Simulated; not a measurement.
**Charge state +2 of Ga_i (6-fold void) in GaN (P6_3mc)**

Aim: the structure, spin and electronic states of Ga_i (6-fold void) in GaN (P6_3mc) with charge +2. The model is a cell of 72 host atoms with 1 Ga put in.

Program: an electronic-structure code. Level of theory: plane-wave PAW DFT, r2SCAN and HSE06; relaxation and single points of a defect supercell at fixed charge in a uniform background. Results are calculated unless marked as measured.

This is a report of a sequence of runs, with most program output left out.

### 1. The structure

The cell holds 73 atoms: 37 Ga and 36 N. Cell: a = 9.549 Å, b = 9.549 Å, c = 10.367 Å, α = 90.0°, β = 90.0°, γ = 120.0°. It derives from GaN (space group P6_3mc). Nearest the centre at fractional (0.667, 0.667, 0.094): Ga73 at 0.00 Å, N60 at 2.08 Å, Ga62 at 2.08 Å, N68 at 2.08 Å, Ga70 at 2.08 Å, N36 at 2.08 Å, Ga38 at 2.08 Å, Ga41 at 2.45 Å. The cell carries charge +2.

Structure file:

Known beforehand: the electronic dielectric constant, (5.84, 5.84, 6.02), and the static one, (10.10, 10.10, 11.18), computed on the host (DFPT, PBEsol).

The cell's shortest repeat is 9.5 Å.

Spin is on, and the cell's moment is fixed at 1 μB.

### 2. Relaxing the atoms, r2SCAN

Random displacements of about 0.05 Å break the site symmetry at the start, so that the relaxation can reach a distorted minimum if there is one. Forces are taken at one point at (¼, ¼, ¼). The cell holds 2 electrons fewer than the neutral one, with a uniform background that keeps it neutral on the whole. The electron count is odd, so at least one spin is unpaired; this run locks the moment at 1 μB.

qp2_M1.relax/input.yaml reads:

```yaml
crystal:
  lattice:
    - [3.18308641, 0.0, 0.0]
    - [-1.5915432, 2.75663369, 0.0]
    - [0.0, 0.0, 5.18358056]
  atoms:
    - { symbol: Ga, position: [0.666667, 0.333333, 0.499108] }
    - { symbol: Ga, position: [0.333333, 0.666667, 0.999108] }
    - { symbol: "N", position: [0.666667, 0.333333, 0.875892] }
    - { symbol: "N", position: [0.333333, 0.666667, 0.375892] }
  supercell: [3, 3, 2]
  defects:
    - { interstitial: { symbol: Ga, position: [0.666667, 0.666667, 0.09375] } }
total_charge: 2
basis:
  ecutwfc: 500
  xc_grid: 2
hamiltonian:
  xc: r2scan
kpoints:
  mp_grid: { grid: [1, 1, 1], shift: [0.25, 0.25, 0.25] }
magnetization:
  spin_polarized: true
  initial_magnetization: 1
  spin_locking: { lock_magnetization: hard }
scf:
  occupations: { method: fixed }
  max_iter: 60
output:
  forces: true
  charged_corrections:
    epsilon: [5.84, 5.84, 6.02]
    static_epsilon: [10.1, 10.1, 11.18]
    defect_position: [0.666667, 0.666667, 0.09375]
relax:
  f_tol: 0.02
  max_steps: 60
  random_displacement: { amplitude: 0.05, seed: 8973 }
checkpoint:
  write: "../qp2_M1.relax.run"
  compress: false
  write_wavefunctions: true
  write_every: 100000
```

Run with:

```console
$ dft run input.yaml --threads 32 --pin off --max-ram 84787MiB --backend cuda --events-out ev --progress --plain --runs-dir out --max-vram 78GiB
```

Wall time 10 s (1 × NVIDIA GB200 with 32 threads of Arm Neoverse V2, shared host); peak memory 2.4 GiB; 34 s of CPU time.

The steps of the relaxation:

```csv
step,energy less that of the first step (eV),largest force component (eV/Å)
1,0.0000,6.2473
2,-3.9246,2.0370
3,-5.1196,0.3167
4,-5.1395,0.5094
5,-5.1638,0.0621
6,-5.1644,0.0103
```

The atoms that moved most (Å, from the sites as typed, ahead of the random displacement, the mean shift of all atoms taken out):

| atom | dx | dy | dz | length |
| --- | --- | --- | --- | --- |
| Ga73 | -0.001 | 0.002 | 0.288 | 0.288 |
| Ga65 | 0.153 | 0.083 | 0.164 | 0.239 |
| Ga33 | 0.004 | -0.173 | 0.163 | 0.238 |
| Ga41 | -0.145 | 0.083 | 0.165 | 0.235 |
| Ga70 | -0.002 | 0.073 | -0.213 | 0.225 |
| Ga62 | 0.058 | -0.034 | -0.214 | 0.224 |
| Ga38 | -0.065 | -0.035 | -0.211 | 0.224 |
| N43 | -0.018 | 0.011 | 0.086 | 0.088 |

The largest force component ends at 0.0103 eV/Å, within the tolerance of 0.02 eV/Å. The energy fell by 5.16 eV, counted from the randomly displaced start.

Neighbours of Ga73 at the end:

| atom | distance (Å) |
| --- | --- |
| N68 | 1.957 |
| N36 | 1.958 |
| N60 | 1.958 |
| Ga62 | 2.413 |
| Ga70 | 2.414 |
| Ga38 | 2.415 |
| Ga41 | 2.498 |
| Ga65 | 2.504 |
| Ga33 | 2.504 |

### 3. Single point

Defect states can disperse in a cell of this size, so the energy is taken again at a 2×2×2 shifted mesh, on the relaxed structure. This run also reports how far each state near the gap is spread, and the spin density at the nuclei.

The sampling is now a 2×2×2 shifted mesh.

qp2_M1.semi/input.yaml reads:

```yaml
crystal:
  checkpoint: "../qp2_M1.relax.run"
  host: checkpoint
total_charge: 2
basis:
  ecutwfc: 500
  xc_grid: 2
hamiltonian:
  xc: r2scan
kpoints:
  mp_grid: { grid: [2, 2, 2], shift: [0.5, 0.5, 0.5] }
magnetization:
  spin_polarized: true
  initial_magnetization: 1
  spin_locking: { lock_magnetization: hard }
scf:
  occupations: { method: fixed }
  max_iter: 60
output:
  forces: true
  charged_corrections:
    epsilon: [5.84, 5.84, 6.02]
    static_epsilon: [10.1, 10.1, 11.18]
    defect_position: [0.666667, 0.666667, 0.09375]
  eigenvalues: true
  eigenstates: { localisation: true }
  efg: {}
checkpoint:
  read: "../qp2_M1.relax.run"
  write: "../qp2_M1.semi.run"
  compress: false
  write_wavefunctions: false
  write_every: 100000
```

Wall time 8.8 s (1 × NVIDIA GB200 with 32 threads); peak memory 2.6 GiB; 2.1 min of CPU time.

Under r2SCAN at a 2×2×2 shifted mesh the largest force component on this structure is 0.09 eV/Å.

From eigenstates.tsv, first k-point; energies on the run's zero. The participation number counts the atoms that a state is spread over, of 73; bands count from 0.

| spin | band | energy (eV) | occupation | participation | largest share on | share |
| --- | --- | --- | --- | --- | --- | --- |
| down | 323 | 9.106 | 1.00 | 41.0 | N72 | 0.05 |
| down | 324 | 9.140 | 1.00 | 41.6 | N48 | 0.05 |
| down | 325 | 9.180 | 1.00 | 44.3 | N64 | 0.05 |
| down | 326 | 9.200 | 1.00 | 39.3 | N48 | 0.04 |
| down | 327 | 9.415 | 1.00 | 46.4 | N7 | 0.03 |
| down | 328 | 9.466 | 1.00 | 40.4 | N8 | 0.04 |
| down | 329 | 12.585 | 0.00 | 10.1 | Ga73 | 0.26 |
| down | 330 | 13.700 | 0.00 | 64.9 | Ga73 | 0.03 |
| down | 331 | 14.212 | 0.00 | 47.1 | N68 | 0.05 |
| down | 332 | 14.351 | 0.00 | 51.5 | N60 | 0.05 |
| down | 333 | 14.488 | 0.00 | 62.3 | Ga41 | 0.04 |
| up | 324 | 9.122 | 1.00 | 40.0 | N48 | 0.06 |
| up | 325 | 9.152 | 1.00 | 43.6 | N64 | 0.05 |
| up | 326 | 9.184 | 1.00 | 39.0 | N48 | 0.04 |
| up | 327 | 9.394 | 1.00 | 45.2 | N7 | 0.04 |
| up | 328 | 9.451 | 1.00 | 39.5 | N8 | 0.05 |
| up | 329 | 11.665 | 1.00 | 9.0 | Ga73 | 0.28 |
| up | 330 | 13.628 | 0.00 | 65.2 | N36 | 0.03 |
| up | 331 | 14.120 | 0.00 | 42.5 | Ga70 | 0.05 |
| up | 332 | 14.269 | 0.00 | 42.9 | N60 | 0.06 |
| up | 333 | 14.451 | 0.00 | 61.4 | Ga41 | 0.03 |
| up | 334 | 14.558 | 0.00 | 55.4 | N60 | 0.05 |

Under r2SCAN at the first k-point of a 2×2×2 shifted mesh, the highest filled state is spin up, spread over 9 of 73 atoms, and the lowest empty one, 0.92 eV above it, is spin down, spread over 10 of 73 atoms.

The largest moments in the atoms' spheres: Ga73 0.11, N47 0.07, N71 0.07, N39 0.07, N68 0.06, N60 0.06 μB.

Contact couplings A = (2/3) μ0 ge μB gN μN ρs / (2S h), for each element's most abundant magnetic isotope:

```
atom  isotope  distance from the centre (Å)  contact spin density (e/Å³)  A (MHz)
Ga73     69Ga                          0.29                         25.2   4023.4
 Ga9     69Ga                          4.04                        0.702    111.9
Ga49     69Ga                          4.05                        0.696    111.0
Ga57     69Ga                          4.05                        0.693    110.5
Ga70     69Ga                          2.25                       -0.525    -83.6
Ga38     69Ga                          2.25                       -0.524    -83.6
Ga62     69Ga                          2.25                       -0.515    -82.1
 N68      14N                          2.09                        0.738     35.3
 N60      14N                          2.09                        0.737     35.3
 N36      14N                          2.09                        0.735     35.2
```

### 4. Relaxing the atoms, HSE06

A change of functional changes the forces, most of all where a carrier localises, so the structure is relaxed again under HSE06.

The sampling is now one point at (¼, ¼, ¼).

qp2_M1.hrelax/input.yaml reads:

```yaml
crystal:
  checkpoint: "../qp2_M1.relax.run"
  host: checkpoint
total_charge: 2
basis:
  ecutwfc: 420
  xc_grid: 2
hamiltonian:
  xc: hse06
kpoints:
  mp_grid: { grid: [1, 1, 1], shift: [0.25, 0.25, 0.25] }
magnetization:
  spin_polarized: true
  initial_magnetization: 1
  spin_locking: { lock_magnetization: hard }
scf:
  occupations: { method: fixed }
  max_iter: 60
output:
  forces: true
  charged_corrections:
    epsilon: [5.84, 5.84, 6.02]
    static_epsilon: [10.1, 10.1, 11.18]
    defect_position: [0.666667, 0.666667, 0.09375]
relax:
  f_tol: 0.03
  max_steps: 40
  escape_saddle: false
checkpoint:
  write: "../qp2_M1.hrelax.run"
  compress: false
  write_wavefunctions: true
  write_every: 100000
```

Wall time 25 s (1 × NVIDIA GB200 with 32 threads); peak memory 3 GiB.

Relaxation path:

```
step  energy less that of the first step (eV)  largest force component (eV/Å)
   1                                   0.0000                          0.1473
   2                                  -0.0026                          0.0598
   3                                  -0.0031                          0.0174
```

The largest force component ends at 0.0174 eV/Å, within the tolerance of 0.03 eV/Å. The energy fell by 0.00 eV.

Neighbours of Ga73 at the end:

| atom | distance (Å) |
| --- | --- |
| N68 | 1.952 |
| N36 | 1.953 |
| N60 | 1.954 |
| Ga62 | 2.418 |
| Ga70 | 2.419 |
| Ga38 | 2.420 |
| Ga41 | 2.498 |
| Ga65 | 2.502 |
| Ga33 | 2.503 |

### 5. Single point

This run also reports how far each state near the gap is spread, and the spin density at the nuclei.

qp2_M1.hyb/input.yaml reads:

```yaml
crystal:
  checkpoint: "../qp2_M1.hrelax.run"
  host: checkpoint
total_charge: 2
basis:
  ecutwfc: 420
  xc_grid: 2
hamiltonian:
  xc: hse06
kpoints:
  mp_grid: { grid: [1, 1, 1], shift: [0.25, 0.25, 0.25] }
magnetization:
  spin_polarized: true
  initial_magnetization: 1
  spin_locking: { lock_magnetization: hard }
scf:
  occupations: { method: fixed }
  max_iter: 60
output:
  forces: true
  charged_corrections:
    epsilon: [5.84, 5.84, 6.02]
    static_epsilon: [10.1, 10.1, 11.18]
    defect_position: [0.666667, 0.666667, 0.09375]
  eigenvalues: true
  eigenstates: { localisation: true }
  efg: {}
checkpoint:
  read: "../qp2_M1.hrelax.run"
  write: "../qp2_M1.hyb.run"
  compress: false
  write_wavefunctions: false
  write_every: 100000
```

Elapsed: 18 s, on 1 × NVIDIA GB200 with 32 threads; peak memory 2.9 GiB.

Under HSE06 at one point at (¼, ¼, ¼), the highest filled state is spin up, spread over 8 of 73 atoms, and the lowest empty one, 1.49 eV above it, is spin down, spread over 10 of 73 atoms.

The largest moments in the atoms' spheres: Ga73 0.12, N39 0.07, N71 0.07, N47 0.07, N68 0.06, N36 0.06 μB.

Isotropic hyperfine couplings from the contact spin densities (Fermi contact term with core polarisation, no dipolar part), the largest:

| atom | isotope | distance from the centre (Å) | contact spin density (e/Å³) | A (MHz) |
| --- | --- | --- | --- | --- |
| Ga73 | 69Ga | 0.29 | 25.9 | 4127.0 |
| Ga57 | 69Ga | 4.05 | 0.594 | 94.7 |
| Ga62 | 69Ga | 2.25 | -0.559 | -89.1 |
| Ga38 | 69Ga | 2.25 | -0.477 | -76.0 |
| Ga70 | 69Ga | 2.25 | -0.474 | -75.6 |

### 6. What came out

- charge: +2
- total moment: 1.00 μB, locked in the input
- energy gained in the first finished relaxation of this state as set up: 5.16 eV, from the start as set up
- largest displacement from the places given at the start (HSE06): 0.29 Å, counted against the far atoms
- neighbours of Ga73 (HSE06): N 1.95, N 1.95, N 1.95, Ga 2.42, Ga 2.42, Ga 2.42 Å
- highest filled state at the first k-point (r2SCAN, 2×2×2 shifted mesh): spin up, spread over 9 of 73 atoms
- lowest empty state at the first k-point (r2SCAN, 2×2×2 shifted mesh): 0.92 eV above it, spin down, spread over 10 of 73 atoms
- largest moment in an atom's sphere (r2SCAN, 2×2×2 shifted mesh): 0.11 μB on Ga73, 0.3 Å from the centre
- largest contact hyperfine coupling (r2SCAN, 2×2×2 shifted mesh): 4023 MHz (69Ga, Ga73)
- highest filled state at the first k-point (HSE06, one point at (¼, ¼, ¼)): spin up, spread over 8 of 73 atoms
- lowest empty state at the first k-point (HSE06, one point at (¼, ¼, ¼)): 1.49 eV above it, spin down, spread over 10 of 73 atoms
- largest moment in an atom's sphere (HSE06, one point at (¼, ¼, ¼)): 0.12 μB on Ga73, 0.3 Å from the centre
- largest contact hyperfine coupling (HSE06, one point at (¼, ¼, ¼)): 4127 MHz (69Ga, Ga73)

At charge +2 the cell relaxes by 5.16 eV from its start (a figure that depends in part on that start) in its first finished relaxation; after the last one (HSE06) atoms stand up to 0.29 Å from the places given at the start; at the first k-point (r2SCAN, 2×2×2 shifted mesh) the highest filled state is spread over 9 of 73 atoms and the lowest empty one lies 0.92 eV above it. The energy fell by 5.164 eV from the randomly displaced start; against the sites as typed, Ga73 ends farthest off, by 0.29 Å, once the mean shift is taken out. Under HSE06, from the first step to the last the energy fell by 0.003 eV, and the largest move was 0.006 Å (N47). What this leaves open (HSE06 results): one k-point off the zone centre stands for the whole zone.

[Logs are printed without paths, hosts, clocks, repeated set-up lines and the standing remarks that a program may print on its own settings, such as how far it seeks lower states.]

[Hosts, paths, dates, database ids (printed as entryN), source tags and the programs' standing remarks are cut or masked in the printed files.]

[A defect's name tells the site on which it was built; relaxed atoms can leave that site.]

[For some hosts the program warned that the k-mesh of the response run may be too coarse for force constants and the static dielectric constant; such warnings are not shown here.]
